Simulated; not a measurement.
System: MnO2 (Pyrolusite), space group P4_2/mnm.

```xyz
6
Lattice="4.3983 0.0000 0.0000 0.0000 4.3983 0.0000 0.0000 0.0000 2.8730" Properties=species:S:1:pos:R:3 pbc="T T T"
Mn    0.0000    0.0000    0.0000
Mn    2.1991    2.1991    1.4365
O     1.3421    1.3421    0.0000
O     0.8570    3.5413    1.4365
O     3.0562    3.0562    0.0000
O     3.5413    0.8570    1.4365
```

Method: PBEsol with U = 4 eV on Mn d; plane-wave spin-polarised DFT, collinear, default PAW files, self-consistent single point. Run with cutoff 420 eV, 8×8×10 k-mesh, Fermi-Dirac occupations, smearing width 0.05 eV, initial order ferro ++, supercell matrix ([1, 0, 0], [0, 1, 0], [0, 0, 1]), start orbitals atoms, PAW set soft 2, starting moments 4.5 4.5 0 0 0 0 μB. The run is spin-polarised. Functional: PBEsol with U = 4 eV on Mn d. The cell is a database entry; whether it is the phase that this substance takes at low temperature was not checked, so the results belong to this structure alone. This state has no gap, for one spin at least.

In doubt: warnings of the run leave room for a lower electronic state, so energies may not be the lowest and differences between runs may mislead.

Q: Give the site moment at this level of theory.

The site moments add up to 5.12 μB, near the cell's 6.02 μB; the rest lies between the atoms. Symmetry leaves 2 kinds of site among the 6 atoms, and equivalent atoms carry values of equal size. Of the site moment by atom, the largest in size is 2.67 μB, on Mn1.

Site moment by atom:

```csv
atom,site moment (μB)
Mn1,2.67
Mn2,2.67
O3,-0.06
O4,-0.06
O5,-0.06
O6,-0.06
```

Measured cost: 5.7 s on 8 threads of Arm Neoverse V1, shared host (SCF, PBEsol+U, spin-polarised, MnO2, 6 atoms, k-mesh 8×8×10, cutoff 420 eV).

[Logs and program files are shortened in this print: banners, set-up blocks, solver, clock and traceback lines can be left out without a mark of their own.]

[Logs are printed without paths, hosts, clocks, repeated set-up lines and the standing remarks that a program may print on its own settings, such as how far it seeks lower states.]

[Hosts, paths, dates, database ids (printed as entryN), source tags and the programs' standing remarks are cut or masked in the printed files.]

[Where a cell is said to come from a database of computed structures, the database is the Materials Project.]
